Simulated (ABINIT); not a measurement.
# PbS (Galena): G0W0 with ABINIT, start to end, part 3 of 3

Aim: the G0W0 gap of PbS (Galena) on PBE, step by step.

ABINIT 10.8.3; PBE and many-body steps on it, plane waves. Known limits of the many-body steps: not at the basis limit; model gap, bands may invert with spin-orbit coupling; mesh may overstate the screening; no spin-orbit coupling; coarse k mesh.

So far. Step 4 (Empty states on the mesh, 4×4×4 mesh, 106 bands): On this mesh the gap is 0.362 eV. Step 5 (Screening, 4×4×4 mesh, 98 bands, screening to 136.1 eV): Local fields lower ε∞ by 9 %. On a Γ-centred mesh this coarse the value itself is usually too large, while a short band sum pulls it down.

The database entry behind the starting cell differs from later determinations by our own check (about 0.1 % short), so it need not match the best structure at ambient conditions.

## (6) Self-energy, 4×4×4 mesh, 98 bands, screening to 136.1 eV

The self-energy is evaluated for the states that the input lists, and the levels follow from it, in one-shot runs by the linearised quasiparticle equation.

This step: G0W0 on PBE, plane waves, norm-conserving pseudopotentials.

Input file run.abi:

```
acell 3*1.0 Angstrom
rprim 
  0.000000000000 2.965750000000 2.965750000000
  2.965750000000 -0.000000000000 2.965750000000
  2.965750000000 2.965750000000 0.000000000000
ntypat 2
znucl 82 16
natom 2
typat 1 2
xred 
  0.000000000000 0.000000000000 0.000000000000
  0.500000000000 0.500000000000 0.500000000000
pp_dirpath "pseudos"
pseudos "Pb.upf, S.upf"
ecut 32
ngkpt 4 4 4
nshiftk 1
shiftk 0 0 0
kptopt 1
chksymbreak 0
istwfk *1
occopt 1
irdwfk 1
optdriver 4
nband 98
gwcalctyp 0
ecutsigx 32
symsigma 1
nkptgw 2
kptgw 
  0.5000000000 0.0000000000 0.0000000000
  0.0000000000 0.0000000000 0.0000000000
bdgw 
  12 17
  12 17
ecuteps 5
irdscr 1
ppmodel 1
indata_prefix "in"
outdata_prefix "out"
tmpdata_prefix "tmp"
```

The run is started by

```
OMP_NUM_THREADS=1 mpirun -n 4 abinit run.abi > log
```

Numbers of over 12 decimals in the logs are rounded to 6 here.

Output:

```text
.Version 10.8.3 of ABINIT. v10.8.2 released Aug 2026.

 Symmetries : space group Fm -3 m (#225); Bravais cF (face-center cubic)
[... echo of the input left out ...]
== DATASET  1 ==================================================================
-   mpi_nproc: 4, omp_nthreads: 1 (-1 if OMP is not activated)

--- !DatasetInfo
iteration_state: {dtset: 1, }
dimensions: {natom: 2, nkpt: 8, mband: 98, nsppol: 1, nspinor: 1, nspden: 1, mpw: 3071, }
cutoff_energies: {ecut:  32.0, pawecutdg:  -1.0, }
electrons: {nelect:   2.80000000E+01, charge:   0.00000000E+00, occopt:   1.00000000E+00, tsmear:   1.00000000E-02, }

 SIGMA: Calculation of the GW corrections

 Based on a program developped by R.W. Godby, V. Olevano, G. Onida, and L. Reining.
 Incorporated in ABINIT by V. Olevano, G.-M. Rignanese, and M. Torrent.
.Using double precision arithmetic ; gwpc =  8

[... cell and pseudopotentials left out ...]
--------------------------------------------------------------------------------

 ==== K-mesh for the wavefunctions ====
 Number of points in the irreducible wedge :     8
[... list of points left out ...]
 Together with 48 symmetry operations and time-reversal symmetry
 yields    64 points in the full Brillouin Zone.

 ==== Q-mesh for screening function ====
 Number of points in the irreducible wedge :     8
[... list of points left out ...]
 Together with 48 symmetry operations and time-reversal symmetry
 yields    64 points in the full Brillouin Zone.

 vcoul_init : cutoff-mode = AUXILIARY_FUNCTION
 q-points for optical limit:   1
     1)      0.000010    0.000020    0.000030
 setmesh: FFT mesh size selected  =    45x   45x   45
          total number of points  =        91125

 Number of electrons calculated from density =   28.0000; Expected =   28.0000
 average of density, n =  0.079529
 r_s =    1.4425
 omega_plasma =   27.2032 [eV]

 === KS Band Gaps ===
  >>>> For spin  1
   Minimum direct gap =   0.3621 [eV], located at k-point      :   0.5000  0.0000  0.0000
   Fundamental gap    =   0.3621 [eV], Top of valence bands at :   0.5000  0.0000  0.0000
                                       Bottom of conduction at :   0.5000  0.0000  0.0000
 SIGMA fundamental parameters:
 PLASMON POLE MODEL  1
 number of plane-waves for SigmaX                 3071
 number of plane-waves for SigmaC and W            169
 number of plane-waves for wavefunctions          3071
 number of bands                                    98
 number of independent spin polarizations            1
 number of spinorial components                      1
 number of k-points in IBZ                           8
 number of q-points in IBZ                           8
 number of symmetry operations                      48
 number of k-points in BZ                           64
 number of q-points in BZ                           64
 number of frequencies for dSigma/dE                 9
 frequency step for dSigma/dE [eV]                0.25
 number of omega for Sigma on real axis              0
 max omega for Sigma on real axis  [eV]           0.00
 zcut for avoiding poles [eV]                     0.10

 EPSILON^-1 parameters (SCR file):
 dimension of the eps^-1 matrix on file            169
 dimension of the eps^-1 matrix used               169
 number of plane-waves for wavefunctions          3071
 number of bands                                    98
 number of q-points in IBZ                           8
 number of frequencies                               2
 number of real frequencies                          1
 number of imag frequencies                          1

 matrix elements of self-energy operator (all in [eV])

 Perturbative Calculation

--- !SelfEnergy_ee
iteration_state: {dtset: 1, }
kpoint     : [   0.500,    0.000,    0.000, ]
spin       : 1
KS_gap     :    0.362
QP_gap     :    0.520
Delta_QP_KS:    0.158
data: !SigmaeeData |
     Band     E0 <VxcDFT>   SigX SigC(E0)      Z dSigC/dE  Sig(E)    E-E0       E
       12   5.324 -13.032 -15.902   2.277   0.768  -0.302 -13.488  -0.456   4.869
       13   5.324 -13.032 -15.902   2.277   0.768  -0.302 -13.488  -0.456   4.869
       14   7.111 -13.948 -15.279   1.061   0.784  -0.276 -14.159  -0.212   6.899
       15   7.473  -9.983  -6.606  -3.444   0.807  -0.239 -10.037  -0.054   7.420
       16   9.069 -10.961  -7.215  -3.582   0.807  -0.239 -10.828   0.133   9.202
       17   9.069 -10.961  -7.215  -3.582   0.807  -0.239 -10.828   0.133   9.202

--- !SelfEnergy_ee
iteration_state: {dtset: 1, }
kpoint     : [   0.000,    0.000,    0.000, ]
spin       : 1
KS_gap     :    7.387
QP_gap     :    8.152
Delta_QP_KS:    0.765
data: !SigmaeeData |
     Band     E0 <VxcDFT>   SigX SigC(E0)      Z dSigC/dE  Sig(E)    E-E0       E
       12   4.934 -12.644 -15.658   2.417   0.766  -0.306 -13.101  -0.456   4.478
       13   4.934 -12.644 -15.658   2.417   0.766  -0.306 -13.101  -0.456   4.478
       14   4.934 -12.644 -15.658   2.417   0.766  -0.306 -13.101  -0.456   4.478
       15  12.321 -12.025  -7.002  -4.631   0.787  -0.270 -11.717   0.309  12.630
       16  12.321 -12.025  -7.002  -4.631   0.787  -0.270 -11.717   0.309  12.630
       17  12.321 -12.025  -7.002  -4.631   0.787  -0.270 -11.717   0.309  12.630

== END DATASET(S) ==============================================================
================================================================================

 -outvars: echo values of variables after computation  --------
           etotal      0.0000000000E+00
            nband          98
             nkpt           8
          spgroup         225
 [... the other variables as echoed above ...]

 Calculation completed.
```

It took 8.5 s on 4 MPI ranks of Arm Neoverse V1, shared host; peak memory 0.69 GiB.

Numbers from this step:

- G0W0 gap on the points computed: 0.5210 eV
- starting gap on the mesh: 0.3621 eV
- k of the valence top: 0.5, 0, 0
- k of the conduction bottom: 0.5, 0, 0
- Z at the valence top: 0.784
- Z at the conduction bottom: 0.807
- least direct G0W0 gap on the computed points: 0.5210 eV

The gap on the mesh goes from 0.36 eV to 0.52 eV, a correction of +0.16 eV.

Limits: finite bands, cutoff and mesh; model gap, bands may invert with spin-orbit coupling; no spin-orbit coupling; coarse k mesh. v1 is the top filled band, c1 the lowest empty one. Levels before and after the correction, in eV, zero at the valence-band top of each column:

|  | conduction bottom | valence top |
| --- | --- | --- |
| Kohn-Sham | 0.36 | 0.00 |
| G0W0 | 0.52 | 0.00 |

|  | level | energy (eV) |
| --- | --- | --- |
| Kohn-Sham | (0.5 0 0) v3-v2 | -1.786 |
| Kohn-Sham | (0.5 0 0) v1 | 0.000 |
| Kohn-Sham | (0.5 0 0) c1 | 0.362 |
| Kohn-Sham | (0.5 0 0) c2-c3 | 1.958 |
| G0W0 | (0.5 0 0) v3-v2 | -2.030 |
| G0W0 | (0.5 0 0) v1 | 0.000 |
| G0W0 | (0.5 0 0) c1 | 0.521 |
| G0W0 | (0.5 0 0) c2-c3 | 2.303 |

## (7) Where the time went

Times are wall times on 4 MPI ranks of Arm Neoverse V1, shared host, good to a factor of about two.

| step | time | share | memory (GiB) |
| --- | --- | --- | --- |
| ground state | 13 s | 11 % | 0.32 |
| bands along the symmetry lines | 23 s | 19 % | 0.3 |
| empty states on the mesh | 53 s | 43 % | 2.2 |
| screening | 26 s | 21 % | 0.75 |
| self-energy | 8.5 s | 7 % | 0.69 |

## (8) Summary of results

| Property | Result |
| --- | --- |
| PBE gap | 0.36 eV, direct |
| G0W0 gap on the mesh | 0.52 eV |
| GW settings | 4×4×4 mesh, 98 bands, screening to 136.1 eV, Godby-Needs plasmon pole |
| known limits | not at the basis limit; model gap, bands may invert with spin-orbit coupling; mesh may overstate the screening; no spin-orbit coupling; coarse k mesh |

In words: G0W0 moves the gap on the mesh from 0.36 eV to 0.52 eV (+0.16 eV), with Z of 0.78 and 0.81 at the edges. Local fields lower the RPA ε∞ on this mesh from 77.88 to 71.19; a Γ-centred mesh this coarse tends to raise both, most where the direct gap is narrow, while a short band sum lowers them. Only 2 of the mesh's irreducible points were corrected, so a valley elsewhere could overtake. The dearest step here is «empty states on the mesh». Bands and cutoff are finite, so the gap is not at the basis limit. The miss can reach some tenths of an eV and take either sign; the mesh is an error of its own. In the G0W0 run levels were corrected at 2 k points alone, so a gap called «on the mesh» is the least over those, and an edge elsewhere would be missed. The 4×4×4 mesh is coarse for this cell, which bears on the long-range parts of exchange and screening. Where an edge is built on 6p states of lead, bismuth or thallium, scalar-relativistic gaps usually stand too wide, by a few tenths to over one eV. With atoms this heavy and so narrow a gap, spin-orbit coupling can invert the bands. These scalar-relativistic gaps are then model values, not to be set against experiment, and a spin-orbit change taken from DFT can't simply be added. The RPA ε∞ on this mesh reaches over 25; with a narrow direct gap a coarse mesh can overstate it, and the correction is then too small.

[Paths, hosts, dates, memory and timing lines, banners, echoed tables and standing remarks are left out of the program output.]

[Logs are printed without paths, hosts, clocks, repeated set-up lines and the standing remarks that a program may print on its own settings, such as how far it seeks lower states.]

[Runs of the session that timed out or met a known fault of the program may be left out.]

[Hosts, paths, dates, database ids (printed as entryN), source tags and the programs' standing remarks are cut or masked in the printed files.]

[G0W0 gaps are taken among the corrected bands and points alone; a level outside them can change the order at an edge.]

[Where the unnamed code stands beside ABINIT at settings called matched, ABINIT's density can come from a denser mesh and the files from another edition; pairs whose starting gaps differed by over 0.03 eV were left out, so agreement reads better than it is.]
